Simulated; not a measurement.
## Rb2SiF6 (Fm-3m): V_F, q = −1

How does the lattice of Rb2SiF6 (Fm-3m) respond to V_F at charge −1, and which states lie at the filling edge? The model is a cell of 72 host atoms with 1 F taken out.

Method: plane-wave PAW DFT, PBEsol and LDA; relaxation and single points of a defect supercell at fixed charge in a uniform background.

### 1. The starting structure

The cell holds 71 atoms: 16 Rb, 8 Si and 47 F. Cell: a = 11.901 Å, b = 11.901 Å, c = 11.901 Å, α = 60.0°, β = 60.0°, γ = 60.0°. It derives from Rb2SiF6 (space group Fm-3m). Nearest the centre at fractional (0.399, 0.399, 0.601): Si65 at 1.71 Å, F51 at 2.41 Å, F35 at 2.41 Å, F21 at 2.41 Å, F43 at 2.41 Å, Rb10 at 3.00 Å, Rb46 at 3.00 Å, Rb1 at 3.00 Å. The cell carries charge −1.

As a file:

```xyz
71
Lattice="0.0000 8.4154 8.4154 8.4154 0.0000 8.4154 8.4154 8.4154 0.0000" Properties=species:S:1:pos:R:3 pbc="T T T"
Rb    6.3115    6.3115    6.3115
Rb    2.1038    2.1038    2.1038
Si    0.0000    0.0000    0.0000
F     4.2077    6.7095    4.2077
F     4.2077    4.2077    1.7058
F     4.2077    4.2077    6.7095
F     4.2077    1.7058    4.2077
F     6.7095    4.2077    4.2077
F     1.7058    4.2077    4.2077
Rb   10.5192   10.5192    6.3115
Rb    6.3115    6.3115    2.1038
Si    4.2077    4.2077    0.0000
F     8.4154   10.9172    4.2077
F     8.4154    8.4154    1.7058
F     8.4154    5.9135    4.2077
F    10.9172    8.4154    4.2077
F     5.9135    8.4154    4.2077
Rb   10.5192    6.3115   10.5192
Rb    6.3115    2.1038    6.3115
Si    4.2077    0.0000    4.2077
F     8.4154    6.7095    8.4154
F     8.4154    4.2077    5.9135
F     8.4154    4.2077   10.9172
F     8.4154    1.7058    8.4154
F    10.9172    4.2077    8.4154
F     5.9135    4.2077    8.4154
Rb   14.7269   10.5192   10.5192
Rb   10.5192    6.3115    6.3115
Si    8.4154    4.2077    4.2077
F    12.6231   10.9172    8.4154
F    12.6231    8.4154    5.9135
F    12.6231    8.4154   10.9172
F    12.6231    5.9135    8.4154
F    15.1249    8.4154    8.4154
F    10.1212    8.4154    8.4154
Rb    6.3115   10.5192   10.5192
Rb    2.1038    6.3115    6.3115
Si    0.0000    4.2077    4.2077
F     4.2077   10.9172    8.4154
F     4.2077    8.4154    5.9135
F     4.2077    8.4154   10.9172
F     4.2077    5.9135    8.4154
F     6.7095    8.4154    8.4154
F     1.7058    8.4154    8.4154
Rb   10.5192   14.7269   10.5192
Rb    6.3115   10.5192    6.3115
Si    4.2077    8.4154    4.2077
F     8.4154   15.1249    8.4154
F     8.4154   12.6231    5.9135
F     8.4154   12.6231   10.9172
F     8.4154   10.1212    8.4154
F    10.9172   12.6231    8.4154
F     5.9135   12.6231    8.4154
Rb   10.5192   10.5192   14.7269
Rb    6.3115    6.3115   10.5192
Si    4.2077    4.2077    8.4154
F     8.4154   10.9172   12.6231
F     8.4154    8.4154   10.1212
F     8.4154    8.4154   15.1249
F     8.4154    5.9135   12.6231
F    10.9172    8.4154   12.6231
F     5.9135    8.4154   12.6231
Rb   14.7269   14.7269   14.7269
Rb   10.5192   10.5192   10.5192
Si    8.4154    8.4154    8.4154
F    12.6231   15.1249   12.6231
F    12.6231   12.6231   10.1212
F    12.6231   12.6231   15.1249
F    12.6231   10.1212   12.6231
F    15.1249   12.6231   12.6231
F    10.1212   12.6231   12.6231
```

The host's dielectric constants go in as inputs: 1.95 for the electrons alone, 5.53 with the ions, computed on the host (DFPT, PBEsol).

The cell's shortest repeat is 11.9 Å.

### 2. Geometry, PBEsol

Each atom starts 0.05 Å or so off its site in a random direction: a symmetric start keeps its symmetry, and would miss off-centre moves and Jahn–Teller distortions. Forces are taken at one point at (¼, ¼, ¼). The cell holds 1 electron more than the neutral one, with a uniform background that keeps it neutral on the whole.

Input file qm1.relax/input.yaml:

```yaml
crystal:
  lattice:
    - [0.0, 4.20768882, 4.20768882]
    - [4.20768882, 0.0, 4.20768882]
    - [4.20768882, 4.20768882, 0.0]
  atoms:
    - { symbol: Rb, position: [0.75, 0.75, 0.75] }
    - { symbol: Rb, position: [0.25, 0.25, 0.25] }
    - { symbol: Si, position: [0.0, 0.0, 0.0] }
    - { symbol: F, position: [0.79729452, 0.20270548, 0.79729452] }
    - { symbol: F, position: [0.20270548, 0.20270548, 0.79729452] }
    - { symbol: F, position: [0.79729452, 0.79729452, 0.20270548] }
    - { symbol: F, position: [0.20270548, 0.79729452, 0.20270548] }
    - { symbol: F, position: [0.20270548, 0.79729452, 0.79729452] }
    - { symbol: F, position: [0.79729452, 0.20270548, 0.20270548] }
  supercell: [2, 2, 2]
  defects: [{ vacancy: 14 }]
total_charge: -1
basis:
  ecutwfc: 420
  xc_grid: 2
hamiltonian:
  xc: pbesol
kpoints:
  mp_grid: { grid: [1, 1, 1], shift: [0.25, 0.25, 0.25] }
scf:
  occupations: { method: fixed }
  max_iter: 60
output:
  forces: true
  charged_corrections: { epsilon: 1.95, static_epsilon: 5.53 }
relax:
  f_tol: 0.02
  max_steps: 80
  random_displacement: { amplitude: 0.05, seed: 334 }
checkpoint:
  write: "../qm1.relax.run"
  compress: false
  write_wavefunctions: true
  write_every: 100000
```

Launch:

```sh
dft run input.yaml --threads 4 --pin off --max-ram 6594MiB --backend cpu --events-out ev --progress --plain --runs-dir out
```

Numbers of over 12 decimals in the logs are rounded to 6 here.

The program printed:

```text
[... repeated set-up lines and file paths are left out, and long positions are rounded to six places ...]
Engine: dft, x86_64-unknown-linux-gnu
Pseudopotentials: kind: paw
Pseudopotential: Rb, paw, valence charge 9, recommended cutoff 420 eV (normal), Rb.paw
Pseudopotential: Si, paw, valence charge 4, recommended cutoff 420 eV (normal), Si.paw
Pseudopotential: F, paw, valence charge 7, recommended cutoff 420 eV (normal), F.paw
Functional definition: PBEsol
  exchange = pbesol_x
  correlation = pbesol_c
Crystal: 71 atoms, lattice volume = 1191.930 Å³
Basis set: ecut = 420 eV, 23289 PW (Γ), exchange–correlation on 160×160×160 points (8 copies of the dense FFT grid, shifted against one another)
Bands: 324, of which v1, the nominal top of the filled ones, is band 253 counted from 1 (252 counted from 0)
Symmetry: 1 space group operations
k-points: 1
Non-local potential: Rb, projectors of the file, l = 0: 3, l = 1: 2, l = 2: 2
Non-local potential: Si, projectors of the file, l = 0: 2, l = 1: 2, l = 2: 2
Non-local potential: F, projectors of the file, l = 0: 2, l = 1: 2, l = 2: 1
PAW form: soft (Blöchl's): semilocal exchange-correlation on the pseudo side does not see the compensation charge
PAW frozen core: Rb, regenerated for the run's functional, and the local potential with it (the file was generated under x = pbe(κ = 0.804, μ = 0.219515), c = pbe(β = 0.066725))
PAW frozen core: Si, regenerated for the run's functional, and the local potential with it (the file was generated under x = pbe(κ = 0.804, μ = 0.219515), c = pbe(β = 0.066725))
PAW frozen core: F, regenerated for the run's functional, and the local potential with it (the file was generated under x = pbe(κ = 0.804, μ = 0.219515), c = pbe(β = 0.066725))
PAW one-centre angular grid: Rb, 110 points (default); XC on 64 Gauss nodes
PAW one-centre angular grid: Si, 110 points (default); XC on 64 Gauss nodes
PAW one-centre angular grid: F, 110 points (default); XC on 64 Gauss nodes
Initial density: superposition of atomic densities (neutral atoms scaled as one to the charged cell's electrons: chi_scale 0, normalization atom), corrected by the library's trained network
Initial wavefunctions: pseudopotential atomic-orbital guess
Functional: x = pbesol(κ = 0.804, μ = 0.123457), c = pbesol(β = 0.046)
SCF iter   1: F=—  HF=-94151.455934 eV  |F-HF|=—  |Δ(HF+E_count)|=         —  Δρ=2.16e-2  dr2=1.01e1  ethr=1.77e-3  ⟨swp⟩=5.0  Hψ=1160  notcnv=0  defer=69
preconditioner: auto → Resta (q_TF=auto, 2.365 Å⁻¹)  ε∞=2.9  [insulator: Δε(μ)=3.014 eV  Ē_g=16.666 eV  n_scr=282 (ndim 8)  ℏωp=22.9 eV  f_vac=0.174  ε∞_Penn≈2.9]
SCF iter   2: F=—  HF=-94148.683476 eV  |F-HF|=—  |Δ(HF+E_count)|=    2.77e0  Δρ=6.03e-3  dr2=1.50e0  ethr=1.77e-3  ⟨swp⟩=3.0  Hψ=465  notcnv=0  defer=69
SCF iter   3: F=—  HF=-94148.396098 eV  |F-HF|=—  |Δ(HF+E_count)|=   2.87e-1  Δρ=3.61e-3  dr2=2.81e-1  ethr=2.97e-4  ⟨swp⟩=3.0  Hψ=455  notcnv=0  defer=69
SCF iter   4: F=—  HF=-94148.364267 eV  |F-HF|=—  |Δ(HF+E_count)|=   3.18e-2  Δρ=1.63e-3  dr2=1.09e-1  ethr=5.56e-5  ⟨swp⟩=2.0  Hψ=475  notcnv=0  defer=69
SCF iter   5: F=—  HF=-94148.353934 eV  |F-HF|=—  |Δ(HF+E_count)|=   1.03e-2  Δρ=1.41e-3  dr2=2.08e-2  ethr=2.16e-5  ⟨swp⟩=3.0  Hψ=469  notcnv=0  defer=69
SCF iter   6: F=—  HF=-94148.350750 eV  |F-HF|=—  |Δ(HF+E_count)|=   3.18e-3  Δρ=3.48e-4  dr2=2.69e-3  ethr=4.11e-6  ⟨swp⟩=2.0  Hψ=570  notcnv=0  defer=69
SCF iter   7: F=—  HF=-94148.352697 eV  |F-HF|=—  |Δ(HF+E_count)|=   1.95e-3  Δρ=1.14e-4  dr2=7.70e-4  ethr=5.32e-7  ⟨swp⟩=2.0  Hψ=420  notcnv=0  defer=69
SCF iter   8: F=—  HF=-94148.352720 eV  |F-HF|=—  |Δ(HF+E_count)|=   2.29e-5  Δρ=4.90e-5  dr2=4.71e-5  ethr=1.52e-7  ⟨swp⟩=2.0  Hψ=416  notcnv=0  defer=69
SCF iter   9: F=—  HF=-94148.352736 eV  |F-HF|=—  |Δ(HF+E_count)|=   1.66e-5  Δρ=2.59e-5  dr2=1.79e-5  ethr=1.98e-9  ⟨swp⟩=5.0  Hψ=1019  notcnv=0
SCF iter  10: F=-94148.352738 eV  HF=-94148.352737 eV  |F-HF|=5.81e-7  |Δ(HF+E_count)|=   1.03e-6  Δρ=5.64e-6  dr2=5.86e-7  ethr=1.98e-9  ⟨swp⟩=4.0  Hψ=946  notcnv=0
SCF 1 converged in 10 iterations: F = -94148.352738 eV  dr2 = 5.86e-7
  greatest PAW one-centre occupation: 0.974 electrons in one spin orbital (limit 2), on the Rb atom at site 45 (counted from 0), in its partial waves of l = 0
relax step   1: F+E_penalty+E_count = -94148.35273778 eV  Δ(F+E_penalty+E_count) = +0.000e0 eV  max|allowed force component| = 3.699e0 eV/Å  Δτ_max = 0.0000 Å  (10 SCF iters, dr2 threshold 1.00e-5 eV, accepted)
[... the SCF cycles and remarks between the steps are left out from here to the last step ...]
relax step   2: F+E_penalty+E_count = -94149.19383687 eV  Δ(F+E_penalty+E_count) = -8.411e-1 eV  max|allowed force component| = 3.397e0 eV/Å  Δτ_max = 0.1949 Å  (7 SCF iters, dr2 threshold 1.00e-4 eV, accepted)
relax step   3: F+E_penalty+E_count = -94150.03036734 eV  Δ(F+E_penalty+E_count) = -8.365e-1 eV  max|allowed force component| = 1.991e0 eV/Å  Δτ_max = 0.1328 Å  (7 SCF iters, dr2 threshold 1.00e-4 eV, accepted)
relax step   4: F+E_penalty+E_count = -94150.34196567 eV  Δ(F+E_penalty+E_count) = -3.116e-1 eV  max|allowed force component| = 9.341e-1 eV/Å  Δτ_max = 0.2000 Å  (7 SCF iters, dr2 threshold 1.00e-4 eV, accepted)
relax step   5: F+E_penalty+E_count = -94150.43123501 eV  Δ(F+E_penalty+E_count) = -8.927e-2 eV  max|allowed force component| = 9.376e-2 eV/Å  Δτ_max = 0.0765 Å  (5 SCF iters, dr2 threshold 1.00e-4 eV, accepted)
relax step   6: F+E_penalty+E_count = -94150.43453498 eV  Δ(F+E_penalty+E_count) = -3.300e-3 eV  max|allowed force component| = 3.594e-2 eV/Å  Δτ_max = 0.0168 Å  (7 SCF iters, dr2 threshold 5.49e-7 eV, accepted)
SCF iter   1: F=—  HF=-94150.433803 eV  |F-HF|=—  |Δ(HF+E_count)|=         —  Δρ=5.18e-4  dr2=2.67e-3  ethr=4.08e-6  ⟨swp⟩=5.0  Hψ=630  notcnv=0  defer=69
SCF iter   2: F=—  HF=-94150.433162 eV  |F-HF|=—  |Δ(HF+E_count)|=   6.41e-4  Δρ=2.45e-4  dr2=5.23e-4  ethr=5.27e-7  ⟨swp⟩=2.0  Hψ=504  notcnv=0  defer=69
SCF iter   3: F=—  HF=-94150.433029 eV  |F-HF|=—  |Δ(HF+E_count)|=   1.32e-4  Δρ=7.18e-5  dr2=4.36e-5  ethr=1.03e-7  ⟨swp⟩=2.0  Hψ=456  notcnv=0  defer=66
SCF iter   4: F=—  HF=-94150.434720 eV  |F-HF|=—  |Δ(HF+E_count)|=   1.69e-3  Δρ=2.43e-5  dr2=6.49e-6  ethr=8.61e-9  ⟨swp⟩=3.0  Hψ=457  notcnv=0  defer=63
SCF iter   5: F=—  HF=-94150.434719 eV  |F-HF|=—  |Δ(HF+E_count)|=   4.44e-7  Δρ=5.07e-6  dr2=4.83e-7  ethr=1.28e-9  ⟨swp⟩=2.0  Hψ=456  notcnv=0  defer=63
SCF iter   6: F=—  HF=-94150.434719 eV  |F-HF|=—  |Δ(HF+E_count)|=   2.06e-7  Δρ=4.95e-6  dr2=1.80e-7  ethr=1.98e-11  ⟨swp⟩=5.0  Hψ=1059  notcnv=0
SCF iter   7: F=-94150.434719 eV  HF=-94150.434719 eV  |F-HF|=5.82e-9  |Δ(HF+E_count)|=   2.79e-8  Δρ=7.82e-7  dr2=8.31e-9  ethr=1.98e-11  ⟨swp⟩=4.0  Hψ=946  notcnv=0
SCF 7 converged in 7 iterations: F = -94150.434719 eV  dr2 = 8.31e-9
relax step   7: F+E_penalty+E_count = -94150.43471939 eV  Δ(F+E_penalty+E_count) = -1.844e-4 eV  max|allowed force component| = 1.651e-2 eV/Å  Δτ_max = 0.0066 Å  (7 SCF iters, accepted)
NSCF: frozen V_eff on 1 k-points
the band table was solved once a step of the walk had ended and its energy, with any forces and stress, was formed, with the checks that follow a solve (1536 applications of the Hamiltonian). They found nothing against the state; [...]
SCF converged after 7 iterations
Free energy (F): -94150.434719 eV
Harris-Foulkes:  -94150.434719 eV  (|F-HF|=5.82e-9)
Internal energy: -94150.434719 eV  (E = F + TS)
E sigma→0 (E₀):  -94150.434719 eV
Fermi energy:    5.805721 eV
--- Per-component energies (eV) ---
  E_band       = -3366.936106
  E_kinetic    = 13220.080500
  E_local      = -42760.884623  (includes V_loc(G=0)·N_el)
  E_nonlocal   = 6438.014649
  E_hartree    = 15422.205640
  E_xc         = -6240.668470
  E_vxc        = -7374.306778  (∫ρ·V_xc dr)
  E_paw        = -54209.609741  (= ΣΔE_a)
  E_vpaw       = -3734.347828  (= ΣTr[D̂ρ^β])
  E_aug_tail   = 0.094790  (compensation charges beyond the density's cutoff)
  E_ewald      = -26023.893485
  E_core_change = 4.226021  (= ΣΔE_core)
  E_smearing   = -0.000000  (= −TS)
  E_closure    = -0.000000  (closes the sum)
  E_deformation_potential = -11.714359  (in the stress; not in F)
  Σ components = -94150.434719   (vs F -94150.434719, Δ=0.00e0)
--- Forces (eV/Å), atoms counted from 1 ---
  atom   1  Rb     0.00502602     0.00461096     0.00213625
  atom   2  Rb    -0.00001902     0.00038208     0.00078236
  [... 7 atoms left out ...]
  atom  10  Rb    -0.00464694    -0.00476020     0.00223668
  [... 10 atoms left out ...]
  atom  21  F      0.00013718    -0.00931826    -0.00463157
  [... 6 atoms left out ...]
  atom  28  Rb    -0.00500755     0.00472642     0.00287051
  [... 6 atoms left out ...]
  atom  35  F      0.00666387    -0.00003465    -0.00432421
  [... 7 atoms left out ...]
  atom  43  F     -0.01065709     0.00102023    -0.00642550
  [... 2 atoms left out ...]
  atom  46  Rb     0.00504107    -0.00487422     0.00296228
  [... 4 atoms left out ...]
  atom  51  F     -0.00030788     0.00859078    -0.00542254
  [... 6 atoms left out ...]
  atom  58  F      0.00353782     0.00234180     0.01650704
  [... 6 atoms left out ...]
  atom  65  Si     0.00264366     0.00061275     0.00610255
  [... 6 atoms left out ...]
  max |Σ_I F_I| component: 5.14e-5 eV/Å
--- Charged-cell corrections in eV (Makov–Payne, q = -1.000 e, ε = 5.530) ---
  F (periodic)     = -94150.434719  (uncorrected; the corrections below are reported, never added to it)
  E_corr1          = +0.354666  (monopole, q²α_M/2εL)
  F Makov-Payne    = -94150.080054  (F + E_corr1; no measured alignment; for a localised charge, not one spread in a band: unchecked)
  no potential alignment in this run, which stands beside a crystal: run the host's input off dft write-host-input, and read the two finished runs by dft place-levels (neither reads a slab, a wire or a sheet, whose cell leaves a vacuum)
--- Band table (eV) ---
  k-point 0: bands = ["-21.7501", "-21.6832", "-21.6699", "-21.6694", [... 316 left out ...] "13.1329", "13.1515", "13.1929", "13.2148"]
--- Relaxed structure (7 steps of the walk, 7 accepted, 0 SCFs on fresh bases) ---
  F+E_penalty+E_count = -94150.43471939 eV   max|allowed force component| = 1.651e-2 eV/Å
  atoms:
    - { symbol: Rb, position: [0.380676, 0.381653, 0.376619] }
    - { symbol: Rb, position: [0.126612, 0.127646, 0.125571] }
    [... 7 atoms left out ...]
    - { symbol: Rb, position: [0.380567, 0.381686, 0.861474] }
    [... 10 atoms left out ...]
    - { symbol: F, position: [0.390511, 0.614695, 0.385918] }
    [... 6 atoms left out ...]
    - { symbol: Rb, position: [0.138289, 0.624102, 0.619001] }
    [... 6 atoms left out ...]
    - { symbol: F, position: [0.390546, 0.614778, 0.608985] }
    [... 7 atoms left out ...]
    - { symbol: F, position: [0.613669, 0.391635, 0.385833] }
    [... 2 atoms left out ...]
    - { symbol: Rb, position: [0.623129, 0.139314, 0.618859] }
    [... 4 atoms left out ...]
    - { symbol: F, position: [0.613768, 0.391627, 0.608924] }
    [... 6 atoms left out ...]
    - { symbol: F, position: [0.592446, 0.593522, 0.406999] }
    [... 6 atoms left out ...]
    - { symbol: Si, position: [0.486569, 0.487604, 0.512991] }
    [... 6 atoms left out ...]
```

Elapsed: 2.1 min, on 4 threads of Intel Xeon Platinum 8488C (Sapphire Rapids), shared host; peak memory 2.4 GiB; 7.6 min of CPU time.

The steps of the relaxation:

```
step  energy less that of the first step (eV)  largest force component (eV/Å)
   1                                   0.0000                          3.6990
   2                                  -0.8411                          3.3969
   3                                  -1.6776                          1.9906
   4                                  -1.9892                          0.9341
   5                                  -2.0785                          0.0938
   6                                  -2.0818                          0.0359
   7                                  -2.0820                          0.0165
```

The atoms that moved most (Å, from the sites as typed, ahead of the random displacement, the mean shift of all atoms taken out):

```
atom      dx      dy      dz  length
Si65  -0.001  -0.001  -0.225   0.225
 F21  -0.001  -0.173   0.036   0.177
 F43  -0.173  -0.002   0.037   0.176
 F35   0.171  -0.001   0.037   0.175
 F51  -0.001   0.171   0.037   0.175
Rb64  -0.085  -0.084  -0.104   0.159
Rb36   0.084  -0.083  -0.103   0.156
Rb55   0.083   0.083  -0.103   0.156
```

The largest force component ends at 0.0165 eV/Å, within the tolerance of 0.02 eV/Å. The energy fell by 2.08 eV, counted from the randomly displaced start.

The atoms nearest to the centre after the run:

```
atom  distance (Å)
Si65         1.489
 F43         2.563
 F51         2.565
 F21         2.569
 F35         2.571
Rb46         2.894
 Rb1         2.898
Rb10         2.902
Rb28         2.906
```

(Part 1 of 2 ends here.)

[Logs are printed without paths, hosts, clocks, repeated set-up lines and the standing remarks that a program may print on its own settings, such as how far it seeks lower states.]

[Hosts, paths, dates, database ids (printed as entryN), source tags and the programs' standing remarks are cut or masked in the printed files.]

[A defect's name tells the site on which it was built; relaxed atoms can leave that site.]

[For some hosts the program warned that the k-mesh of the response run may be too coarse for force constants and the static dielectric constant; such warnings are not shown here.]
